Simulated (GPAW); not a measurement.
## Near-edge structure at the Mg K edge of MgNi3C (Pm-3m)

What does one-electron theory with a core hole give for the Mg K edge of MgNi3C (Pm-3m)?

Method: X-ray absorption from dipole matrix elements to empty bands, plane-wave PAW LDA, in GPAW 26.7.0.

Report form: the programs' logs are mostly left out.

**1. The starting structure**

Symmetry: Pm-3m, No. 221, cubic system. The conventional cell has a = 3.809 Å, b = 3.809 Å, c = 3.809 Å, α = 90.00°, β = 90.00°, γ = 90.00°. Nearest to Ni lie 2 C at 1.90 Å and 4 Mg at 2.69 Å and 8 Ni at 2.69 Å. Nearest to Mg lie 12 Ni at 2.69 Å. Nearest to C lie 6 Ni at 1.90 Å. Farther neighbours are not listed.

Coordinates:

```xyz
5
Lattice="3.8089 0.0000 0.0000 0.0000 3.8089 0.0000 0.0000 0.0000 3.8089" Properties=species:S:1:pos:R:3 pbc="T T T"
Ni    1.9044    1.9044    0.0000
Ni    1.9044    0.0000    1.9044
Ni    0.0000    1.9044    1.9044
Mg    0.0000    0.0000    0.0000
C     1.9044    1.9044    1.9044
```

**2. The field without a hole**

The ground state comes first: it tells whether the system has a gap, which decides how the excited electron is treated.

Input file scf.py:

```python
import numpy as np
from ase import Atoms
from ase.parallel import parprint, paropen
from gpaw import GPAW, PW, FermiDirac, Mixer, MixerDif, setup_paths
from gpaw.test import gen
setup_paths.insert(0, '.')
gen('Mg', name='nch1s', xcname='LDA', corehole=(1, 0, 0), write_xml=True)
from gpaw.mpi import world
world.barrier()

atoms = Atoms('Ni3MgC',
    cell=[[3.8089, 0, 0],
     [0, 3.8089, 0],
     [0, 0, 3.8089]],
    scaled_positions=[[0.5, 0.5, 0],
     [0.5, 0, 0.5],
     [0, 0.5, 0.5],
     [0, 0, 0],
     [0.5, 0.5, 0.5]],
    magmoms=[2.0, 2.0, 2.0, 0.0, 0.0],
    pbc=True)
atoms.calc = calc = GPAW(legacy_gpaw=True, mode=PW(430), xc='LDA', setups={3: 'nch1s'},
    kpts={'size': (7, 7, 7), 'gamma': True}, occupations=FermiDirac(0.05),
    charge=0, mixer=MixerDif(0.05, 8, 50), maxiter=150,
    convergence={'density': 0.0001}, txt='scf.txt')
energy = atoms.get_potential_energy() + calc.get_reference_energy()
ef = calc.get_fermi_level()
out = dict(energy=energy, fermi=ef, forces=atoms.get_forces().tolist(), magmoms=atoms.get_magnetic_moments().tolist())
parprint(f'all-electron energy {energy:.4f} eV, Fermi level {ef:.4f} eV')
ev = np.array([[calc.get_eigenvalues(k, s) for k in range(len(calc.get_ibz_k_points()))] for s in range(calc.get_number_of_spins())])
out['homo'], out['lumo'], out['counts'] = ev[ev < ef].max(), ev[ev > ef].min(), sorted(set((ev < ef).sum((0, 2)).tolist()))
out['filled'] = (ev[:, 0] < ef).sum(1).tolist()
import json
with paropen('out.json', 'w') as f:
    json.dump(out, f)
```

The run is started by

```bash
OMP_NUM_THREADS=1 mpirun -n 4 gpaw python scf.py
```

It took 14 s on 4 MPI ranks of Arm Neoverse V2, shared host; peak memory 0.24 GiB; 50 s of CPU time.

The mesh shows no gap, so the system is treated as a metal and the core electron is put at the Fermi level (neutral cell).

**3. Spectrum without a core hole, **

This cheap baseline ignores the attraction of the hole: it shows the absorber's empty states as they are in the ground state. The data set with a hole of occupation 0 only carries the core orbital.

Input file xas.py:

```python
import numpy as np
from ase import Atoms
from ase.parallel import parprint, paropen
from gpaw import GPAW, PW, FermiDirac, Mixer, MixerDif, setup_paths
from gpaw.test import gen
setup_paths.insert(0, '.')
gen('Mg', name='nch1s', xcname='LDA', corehole=(1, 0, 0), write_xml=True)
from gpaw.mpi import world
world.barrier()

atoms = Atoms('Ni3MgC',
    cell=[[3.8089, 0, 0],
     [0, 3.8089, 0],
     [0, 0, 3.8089]],
    scaled_positions=[[0.5, 0.5, 0],
     [0.5, 0, 0.5],
     [0, 0.5, 0.5],
     [0, 0, 0],
     [0.5, 0.5, 0.5]],
    magmoms=[2.0, 2.0, 2.0, 0.0, 0.0],
    pbc=True)
atoms.calc = calc = GPAW(legacy_gpaw=True, mode=PW(430), xc='LDA', setups={3: 'nch1s'},
    kpts={'size': (9, 9, 9), 'gamma': True}, occupations=FermiDirac(0.1),
    charge=0, mixer=MixerDif(0.05, 8, 50), maxiter=150,
    convergence={'density': 0.0001}, txt='scf.txt')
energy = atoms.get_potential_energy() + calc.get_reference_energy()
ef = calc.get_fermi_level()
out = dict(energy=energy, fermi=ef, forces=atoms.get_forces().tolist(), magmoms=atoms.get_magnetic_moments().tolist())
parprint(f'all-electron energy {energy:.4f} eV, Fermi level {ef:.4f} eV')
ev = np.array([[calc.get_eigenvalues(k, s) for k in range(len(calc.get_ibz_k_points()))] for s in range(calc.get_number_of_spins())])
out['homo'], out['lumo'], out['counts'] = ev[ev < ef].max(), ev[ev > ef].min(), sorted(set((ev < ef).sum((0, 2)).tolist()))
out['filled'] = (ev[:, 0] < ef).sum(1).tolist()

from ase.units import Ha
from gpaw.xas import dipole_matrix_elements
nb = int(calc.get_number_of_electrons() / 2) + 51
top = nb
nscf = calc.fixed_density(kpts={'size': (5, 5, 5), 'gamma': True},
    convergence={'eigenstates': 1.0}, txt='nscf.txt')
nscf.diagonalize_full_hamiltonian(nbands=nb)
cell = atoms.cell.array
ops = [cell.T @ U.T @ np.linalg.inv(cell.T) for U in nscf.wfs.kd.symmetry.op_scc]
E = np.arange(-25, 34, 0.1)
fwhm = np.interp(E, [4, 25], [0.9, 3.5])
Y, X, zero, highest = 0, 0, 1e9, 1e9
for spin in range(nscf.get_number_of_spins()):
    wfs = nscf.wfs
    A = dipole_matrix_elements(wfs.setups[3])
    eps = np.zeros((wfs.kd.nibzkpts, nb))
    d = np.zeros((3, A.shape[1], wfs.kd.nibzkpts, nb), complex)
    for kpt in wfs.kpt_u:
        if kpt.s == spin and 3 in kpt.P_ani:
            eps[kpt.k] = kpt.eps_n * Ha
            d[:, :, kpt.k] = (kpt.weight * wfs.nspins / 2) ** 0.5 * np.inner(A, kpt.P_ani[3])
    world.sum(eps)
    world.sum(d)
    T = np.einsum('amkn,bmkn->abkn', d, d.conj()).real
    T = sum(np.einsum('ai,ijkn,bj->abkn', R, T, R) for R in ops) / len(ops)
    empty = eps > ef
    zero, highest = min(zero, eps[empty].min()), min(highest, eps[:, top - 1].min())
    lines = [(eps, T, empty)] if spin == 0 else lines + [(eps, T, empty)]
for eps, T, empty in lines:
    f = np.einsum('aakn->akn', T).reshape(3, -1)
    x = eps.ravel() - zero
    w = np.interp(x, E, fwhm) / 2.35482
    g = np.exp(-0.5 * ((E[:, None] - x) / w) ** 2) / (w * (2 * np.pi) ** 0.5)
    Y = Y + (f * empty.ravel()) @ g.T
    X = X + (f * ~empty.ravel()) @ g.T
out.update(E=E.round(2).tolist(), xas=Y.tolist(), xes=X.tolist(), zero=zero, valid=highest - zero, nk=len(eps), nb=nb)
for i in range(0, len(E), 10):
    parprint(f'{E[i]:7.2f}', *(f'{v:10.3e}' for v in Y[:, i]))
import json
with paropen('out.json', 'w') as f:
    json.dump(out, f)
```

The run is started by

```bash
OMP_NUM_THREADS=1 mpirun -n 4 gpaw python xas.py
```

Wall time 29 s (4 MPI ranks); peak memory 0.24 GiB.

The run ended with an error.

The program stopped, so this step gives no result.

**4. Reference energy of the supercell**

The photon energy needs a difference of total energies, so the cell and mesh of the coming hole run are first run without a hole.

scf.py: that of step 2 with these lines changed.

```diff
@@ -10,15 +10,30 @@
 
-atoms = Atoms('Ni3MgC',
-    cell=[[3.8089, 0, 0],
-     [0, 3.8089, 0],
-     [0, 0, 3.8089]],
-    scaled_positions=[[0.5, 0.5, 0],
+atoms = Atoms('Ni12Mg4C4',
+    cell=[[3.8089, 3.8089, 3.8089],
+     [-3.8089, 3.8089, -3.8089],
+     [-3.8089, -3.8089, 3.8089]],
+    scaled_positions=[[0.25, 0, 0.75],
+     [0.25, 0.5, 0.25],
+     [0.75, 0, 0.25],
+     [0.75, 0.5, 0.75],
+     [0.25, 0.75, 0],
+     [0.25, 0.25, 0.5],
+     [0.75, 0.75, 0.5],
+     [0.75, 0.25, 0],
+     [0.5, 0.25, 0.25],
+     [0.5, 0.75, 0.75],
+     [0, 0.25, 0.75],
+     [0, 0.75, 0.25],
+     [0, 0, 0],
+     [0, 0.5, 0.5],
      [0.5, 0, 0.5],
-     [0, 0.5, 0.5],
-     [0, 0, 0],
-     [0.5, 0.5, 0.5]],
-    magmoms=[2.0, 2.0, 2.0, 0.0, 0.0],
+     [0.5, 0.5, 0],
+     [0.5, 0, 0],
+     [0.5, 0.5, 0.5],
+     [0, 0, 0.5],
+     [0, 0.5, 0]],
+    magmoms=[2.0, 2.0, 2.0, 2.0, 2.0, 2.0, 2.0, 2.0, 2.0, 2.0, 2.0, 2.0, 0.0, 0.0, 0.0, 0.0, 0.0, 0.0, 0.0, 0.0],
     pbc=True)
-atoms.calc = calc = GPAW(legacy_gpaw=True, mode=PW(430), xc='LDA', setups={3: 'nch1s'},
-    kpts={'size': (7, 7, 7), 'gamma': True}, occupations=FermiDirac(0.05),
+atoms.calc = calc = GPAW(legacy_gpaw=True, mode=PW(430), xc='LDA', setups={12: 'nch1s'},
+    kpts={'size': (3, 3, 3), 'gamma': True}, occupations=FermiDirac(0.1),
     charge=0, mixer=MixerDif(0.05, 8, 50), maxiter=150,
```

The run is started by

```bash
OMP_NUM_THREADS=1 mpirun -n 4 gpaw python scf.py
```

It took 70 s on 4 MPI ranks; peak memory 0.58 GiB; 4.6 min of CPU time.

Reference energy: -521543.412 eV with the cores included.

**5. Spectrum with XCH, Mg atom 4**

The holes are 6.6 Å apart. In GPAW the data set carries the hole's charge, so charge=0 means a charged cell and charge=-1 a neutral one. The excited electron is kept in the cell, where it fills the lowest empty states and screens the hole. After the field has converged, empty bands are computed with the density fixed and the dipole matrix elements are summed.

The absorber has 12 Ni at 2.69 Å (cuboctahedral, site symmetry m-3m).

Input file xas.py:

```python
import numpy as np
from ase import Atoms
from ase.parallel import parprint, paropen
from gpaw import GPAW, PW, FermiDirac, Mixer, MixerDif, setup_paths
from gpaw.test import gen
setup_paths.insert(0, '.')
gen('Mg', name='fch1s', xcname='LDA', corehole=(1, 0, 1), write_xml=True)
from gpaw.mpi import world
world.barrier()

atoms = Atoms('Ni12Mg4C4',
    cell=[[3.8089, 3.8089, 3.8089],
     [-3.8089, 3.8089, -3.8089],
     [-3.8089, -3.8089, 3.8089]],
    scaled_positions=[[0.25, 0, 0.75],
     [0.25, 0.5, 0.25],
     [0.75, 0, 0.25],
     [0.75, 0.5, 0.75],
     [0.25, 0.75, 0],
     [0.25, 0.25, 0.5],
     [0.75, 0.75, 0.5],
     [0.75, 0.25, 0],
     [0.5, 0.25, 0.25],
     [0.5, 0.75, 0.75],
     [0, 0.25, 0.75],
     [0, 0.75, 0.25],
     [0, 0, 0],
     [0, 0.5, 0.5],
     [0.5, 0, 0.5],
     [0.5, 0.5, 0],
     [0.5, 0, 0],
     [0.5, 0.5, 0.5],
     [0, 0, 0.5],
     [0, 0.5, 0]],
    magmoms=[2.0, 2.0, 2.0, 2.0, 2.0, 2.0, 2.0, 2.0, 2.0, 2.0, 2.0, 2.0, 0.0, 0.0, 0.0, 0.0, 0.0, 0.0, 0.0, 0.0],
    pbc=True)
atoms.calc = calc = GPAW(legacy_gpaw=True, mode=PW(430), xc='LDA', setups={12: 'fch1s'},
    kpts={'size': (3, 3, 3), 'gamma': True}, occupations=FermiDirac(0.1),
    charge=-1, mixer=MixerDif(0.05, 8, 50), maxiter=150,
    convergence={'density': 0.0001}, txt='scf.txt')
energy = atoms.get_potential_energy() + calc.get_reference_energy()
ef = calc.get_fermi_level()
out = dict(energy=energy, fermi=ef, forces=atoms.get_forces().tolist(), magmoms=atoms.get_magnetic_moments().tolist())
parprint(f'all-electron energy {energy:.4f} eV, Fermi level {ef:.4f} eV')
ev = np.array([[calc.get_eigenvalues(k, s) for k in range(len(calc.get_ibz_k_points()))] for s in range(calc.get_number_of_spins())])
out['homo'], out['lumo'], out['counts'] = ev[ev < ef].max(), ev[ev > ef].min(), sorted(set((ev < ef).sum((0, 2)).tolist()))
out['filled'] = (ev[:, 0] < ef).sum(1).tolist()

from ase.units import Ha
from gpaw.xas import dipole_matrix_elements
nb = int(calc.get_number_of_electrons() / 2) + 194
top, nb = nb, nb + 8 + nb // 12
nscf = calc.fixed_density(kpts={'size': (4, 4, 4), 'gamma': True}, nbands=nb,
    convergence={'bands': top, 'eigenstates': 1e-5}, maxiter=60, txt='nscf.txt')
cell = atoms.cell.array
ops = [cell.T @ U.T @ np.linalg.inv(cell.T) for U in nscf.wfs.kd.symmetry.op_scc]
E = np.arange(-6, 34, 0.1)
fwhm = np.interp(E, [4, 25], [0.9, 3.5])
Y, X, zero, highest = 0, 0, 1e9, 1e9
for spin in range(nscf.get_number_of_spins()):
    wfs = nscf.wfs
    A = dipole_matrix_elements(wfs.setups[12])
    eps = np.zeros((wfs.kd.nibzkpts, nb))
    d = np.zeros((3, A.shape[1], wfs.kd.nibzkpts, nb), complex)
    for kpt in wfs.kpt_u:
        if kpt.s == spin and 12 in kpt.P_ani:
            eps[kpt.k] = kpt.eps_n * Ha
            d[:, :, kpt.k] = (kpt.weight * wfs.nspins / 2) ** 0.5 * np.inner(A, kpt.P_ani[12])
    world.sum(eps)
    world.sum(d)
    T = np.einsum('amkn,bmkn->abkn', d, d.conj()).real
    T = sum(np.einsum('ai,ijkn,bj->abkn', R, T, R) for R in ops) / len(ops)
    empty = eps > ef
    zero, highest = min(zero, eps[empty].min()), min(highest, eps[:, top - 1].min())
    lines = [(eps, T, empty)] if spin == 0 else lines + [(eps, T, empty)]
for eps, T, empty in lines:
    f = np.einsum('aakn->akn', T).reshape(3, -1)
    x = eps.ravel() - zero
    w = np.interp(x, E, fwhm) / 2.35482
    g = np.exp(-0.5 * ((E[:, None] - x) / w) ** 2) / (w * (2 * np.pi) ** 0.5)
    Y = Y + (f * empty.ravel()) @ g.T
    X = X + (f * ~empty.ravel()) @ g.T
out.update(E=E.round(2).tolist(), xas=Y.tolist(), xes=X.tolist(), zero=zero, valid=highest - zero, nk=len(eps), nb=nb)
for i in range(0, len(E), 10):
    parprint(f'{E[i]:7.2f}', *(f'{v:10.3e}' for v in Y[:, i]))
import json
with paropen('out.json', 'w') as f:
    json.dump(out, f)
```

The run is started by

```bash
OMP_NUM_THREADS=1 mpirun -n 4 gpaw python xas.py
```

Wall time 4.3 min (4 MPI ranks); peak memory 0.88 GiB; 17 min of CPU time.

The Mg K spectrum, Mg atom 4, excited-electron core hole (neutral cell) (energy from the lowest empty level; intensity scaled to a mean of 1 over the first 20 eV):

| E (eV) | intensity |
| --- | --- |
| -2.0 | 0.00 |
| -1.4 | 0.00 |
| -0.8 | 0.01 |
| -0.2 | 0.10 |
| 0.4 | 0.21 |
| 1.0 | 0.22 |
| 1.6 | 0.25 |
| 2.2 | 0.59 |
| 2.8 | 1.24 |
| 3.4 | 1.90 |
| 4.0 | 2.43 |
| 4.6 | 1.32 |
| 5.2 | 1.01 |
| 5.8 | 0.73 |
| 6.4 | 0.83 |
| 7.0 | 0.62 |
| 7.6 | 0.49 |
| 8.2 | 0.61 |
| 8.8 | 0.67 |
| 9.4 | 0.66 |
| 10.0 | 0.70 |
| 10.6 | 0.77 |
| 11.2 | 0.84 |
| 11.8 | 0.87 |
| 12.4 | 0.93 |
| 13.0 | 1.04 |
| 13.6 | 1.14 |
| 14.2 | 1.21 |
| 14.8 | 1.35 |
| 15.4 | 1.52 |
| 16.0 | 1.63 |
| 16.6 | 1.61 |
| 17.2 | 1.45 |
| 17.8 | 1.25 |
| 18.4 | 1.09 |
| 19.0 | 0.99 |
| 19.6 | 0.91 |
| 20.2 | 0.82 |
| 20.8 | 0.73 |
| 21.4 | 0.65 |
| 22.0 | 0.60 |
| 22.6 | 0.57 |
| 23.2 | 0.54 |
| 23.8 | 0.51 |
| 24.4 | 0.47 |
| 25.0 | 0.42 |
| 25.6 | 0.39 |
| 26.2 | 0.36 |
| 26.8 | 0.35 |
| 27.4 | 0.34 |
| 28.0 | 0.34 |
| 28.6 | 0.34 |
| 29.2 | 0.34 |
| 29.8 | 0.33 |
| 30.4 | 0.32 |
| 31.0 | 0.34 |
| 31.6 | 0.39 |

Main maxima below 24 eV (height): 3.8 eV (2.52), 6.4 eV (0.83) and 16.2 eV (1.64). A K edge sees empty p states on the absorber.

The total-energy difference is 1293.92 eV. The tabulated edge of the element is 1303 eV. The functional leaves an error in such absolute values: in the free atom LDA prices this hole 6.5 eV below PBE (computed apart), and PBE is itself good to a few eV.

**6. Spectrum with FCH, Mg atom 4**

The holes are 6.6 Å apart. In GPAW the data set carries the hole's charge, so charge=0 means a charged cell and charge=-1 a neutral one. The excited electron is left out and a uniform background balances the charge. After the field has converged, empty bands are computed with the density fixed and the dipole matrix elements are summed.

Changed against the first core-hole run: core hole to FCH.

xas.py: that of step 5 with these lines changed.

```diff
@@ -38,3 +38,3 @@
     kpts={'size': (3, 3, 3), 'gamma': True}, occupations=FermiDirac(0.1),
-    charge=-1, mixer=MixerDif(0.05, 8, 50), maxiter=150,
+    charge=0, mixer=MixerDif(0.05, 8, 50), maxiter=150,
     convergence={'density': 0.0001}, txt='scf.txt')
```

Elapsed: 4.4 min, on 4 MPI ranks; peak memory 0.88 GiB.

| E (eV) | first run | this run |
| --- | --- | --- |
| -2.0 | 0.00 | 0.00 |
| -1.0 | 0.00 | 0.00 |
| 0.0 | 0.16 | 0.21 |
| 1.0 | 0.22 | 0.22 |
| 2.0 | 0.39 | 0.33 |
| 3.0 | 1.37 | 1.32 |
| 4.0 | 2.43 | 2.48 |
| 5.0 | 1.12 | 1.16 |
| 6.0 | 0.76 | 0.74 |
| 7.0 | 0.62 | 0.68 |
| 8.0 | 0.56 | 0.52 |
| 9.0 | 0.67 | 0.67 |
| 10.0 | 0.70 | 0.69 |
| 11.0 | 0.82 | 0.81 |
| 12.0 | 0.88 | 0.89 |
| 13.0 | 1.04 | 1.03 |
| 14.0 | 1.18 | 1.18 |
| 15.0 | 1.41 | 1.38 |
| 16.0 | 1.63 | 1.62 |
| 17.0 | 1.52 | 1.55 |
| 18.0 | 1.19 | 1.23 |
| 19.0 | 0.99 | 1.01 |
| 20.0 | 0.85 | 0.87 |
| 21.0 | 0.70 | 0.73 |
| 22.0 | 0.60 | 0.62 |
| 23.0 | 0.55 | 0.56 |
| 24.0 | 0.49 | 0.50 |
| 25.0 | 0.42 | 0.44 |
| 26.0 | 0.37 | 0.38 |
| 27.0 | 0.34 | 0.35 |
| 28.0 | 0.34 | 0.34 |
| 29.0 | 0.34 | 0.34 |
| 30.0 | 0.33 | 0.33 |
| 31.0 | 0.34 | 0.34 |
| 32.0 | 0.44 | 0.42 |

The scaled spectrum changes by 5 % r.m.s. The highest intensity below 16 eV goes from 3.8 eV (2.52) to 3.9 eV (2.50).

The photon energy of the zero moves by +0.01 eV.

**7. Spectrum with HCH, Mg atom 4**

The holes are 6.6 Å apart. The data set carries half a charge, which charge=0 leaves uncompensated but for the background. Half a hole is Slater's transition state, a compromise that weakens the attraction. After the field has converged, empty bands are computed with the density fixed and the dipole matrix elements are summed.

Changed against the first core-hole run: core hole from full to half.

xas.py: that of step 6 with these lines changed.

```diff
@@ -6,3 +6,3 @@
 setup_paths.insert(0, '.')
-gen('Mg', name='fch1s', xcname='LDA', corehole=(1, 0, 1), write_xml=True)
+gen('Mg', name='hch1s', xcname='LDA', corehole=(1, 0, 0.5), write_xml=True)
 from gpaw.mpi import world
@@ -36,3 +36,3 @@
     pbc=True)
-atoms.calc = calc = GPAW(legacy_gpaw=True, mode=PW(430), xc='LDA', setups={12: 'fch1s'},
+atoms.calc = calc = GPAW(legacy_gpaw=True, mode=PW(430), xc='LDA', setups={12: 'hch1s'},
     kpts={'size': (3, 3, 3), 'gamma': True}, occupations=FermiDirac(0.1),
```

The job ended after 4.4 min (4 MPI ranks; peak memory 0.88 GiB).

| E (eV) | first run | this run |
| --- | --- | --- |
| -2.0 | 0.00 | 0.00 |
| -1.0 | 0.00 | 0.00 |
| 0.0 | 0.16 | 0.17 |
| 1.0 | 0.22 | 0.16 |
| 2.0 | 0.39 | 0.27 |
| 3.0 | 1.37 | 0.85 |
| 4.0 | 2.43 | 1.88 |
| 5.0 | 1.12 | 1.46 |
| 6.0 | 0.76 | 0.94 |
| 7.0 | 0.62 | 0.86 |
| 8.0 | 0.56 | 0.48 |
| 9.0 | 0.67 | 0.67 |
| 10.0 | 0.70 | 0.68 |
| 11.0 | 0.82 | 0.74 |
| 12.0 | 0.88 | 0.76 |
| 13.0 | 1.04 | 0.81 |
| 14.0 | 1.18 | 1.01 |
| 15.0 | 1.41 | 1.26 |
| 16.0 | 1.63 | 1.64 |
| 17.0 | 1.52 | 1.81 |
| 18.0 | 1.19 | 1.58 |
| 19.0 | 0.99 | 1.38 |
| 20.0 | 0.85 | 1.27 |
| 21.0 | 0.70 | 1.07 |
| 22.0 | 0.60 | 0.87 |
| 23.0 | 0.55 | 0.74 |
| 24.0 | 0.49 | 0.66 |
| 25.0 | 0.42 | 0.57 |
| 26.0 | 0.37 | 0.48 |
| 27.0 | 0.34 | 0.43 |
| 28.0 | 0.34 | 0.42 |
| 29.0 | 0.34 | 0.41 |
| 30.0 | 0.33 | 0.39 |
| 31.0 | 0.34 | 0.35 |
| 32.0 | 0.44 | 0.36 |

Against the first run the r.m.s. difference is 27 %. The highest intensity below 16 eV goes from 3.8 eV (2.52) to 4.1 eV (1.90).

**8. Supercell without a hole, the energy reference**

The cell and mesh change for the next run, so it gets a reference energy of its own.

Input file scf.py:

```python
import numpy as np
from ase import Atoms
from ase.parallel import parprint, paropen
from gpaw import GPAW, PW, FermiDirac, Mixer, MixerDif, setup_paths
from gpaw.test import gen
setup_paths.insert(0, '.')
gen('Mg', name='nch1s', xcname='LDA', corehole=(1, 0, 0), write_xml=True)
from gpaw.mpi import world
world.barrier()

atoms = Atoms('Ni6Mg2C2',
    cell=[[3.8089, 0, 3.8089],
     [0, 3.8089, 3.8089],
     [-3.8089, 0, 3.8089]],
    scaled_positions=[[0, 0.5, 0.5],
     [0.5, 0.5, 0],
     [0.5, 0, 0],
     [0, 0, 0.5],
     [0, 0.5, 0],
     [0.5, 0.5, 0.5],
     [0, 0, 0],
     [0.5, 0, 0.5],
     [0.25, 0.5, 0.75],
     [0.75, 0.5, 0.25]],
    magmoms=[2.0, 2.0, 2.0, 2.0, 2.0, 2.0, 0.0, 0.0, 0.0, 0.0],
    pbc=True)
atoms.calc = calc = GPAW(legacy_gpaw=True, mode=PW(430), xc='LDA', setups={6: 'nch1s'},
    kpts={'size': (4, 4, 4), 'gamma': True}, occupations=FermiDirac(0.1),
    charge=0, mixer=MixerDif(0.05, 8, 50), maxiter=150,
    convergence={'density': 0.0001}, txt='scf.txt')
energy = atoms.get_potential_energy() + calc.get_reference_energy()
ef = calc.get_fermi_level()
out = dict(energy=energy, fermi=ef, forces=atoms.get_forces().tolist(), magmoms=atoms.get_magnetic_moments().tolist())
parprint(f'all-electron energy {energy:.4f} eV, Fermi level {ef:.4f} eV')
ev = np.array([[calc.get_eigenvalues(k, s) for k in range(len(calc.get_ibz_k_points()))] for s in range(calc.get_number_of_spins())])
out['homo'], out['lumo'], out['counts'] = ev[ev < ef].max(), ev[ev > ef].min(), sorted(set((ev < ef).sum((0, 2)).tolist()))
out['filled'] = (ev[:, 0] < ef).sum(1).tolist()
import json
with paropen('out.json', 'w') as f:
    json.dump(out, f)
```

The run is started by

```bash
OMP_NUM_THREADS=1 mpirun -n 4 gpaw python scf.py
```

Wall time 30 s (4 MPI ranks); peak memory 0.39 GiB; 2 min of CPU time.

Reference energy: -260771.670 eV with the cores included.

(Continued in part 2 of 2.)

[Logs are printed without paths, hosts, clocks, repeated set-up lines and the standing remarks that a program may print on its own settings, such as how far it seeks lower states.]

[Hosts, paths, dates, database ids (printed as entryN), source tags and the programs' standing remarks are cut or masked in the printed files.]

[Lists of maxima count a maximum above −3 eV only where it reaches 4 % of the highest in the window and stands out from its surroundings by 2 % of it (1.5 % where it reaches 55 %); shoulders and weaker maxima are passed over, and of the rest the first, up to two pre-edge ones and the few strongest are named.]
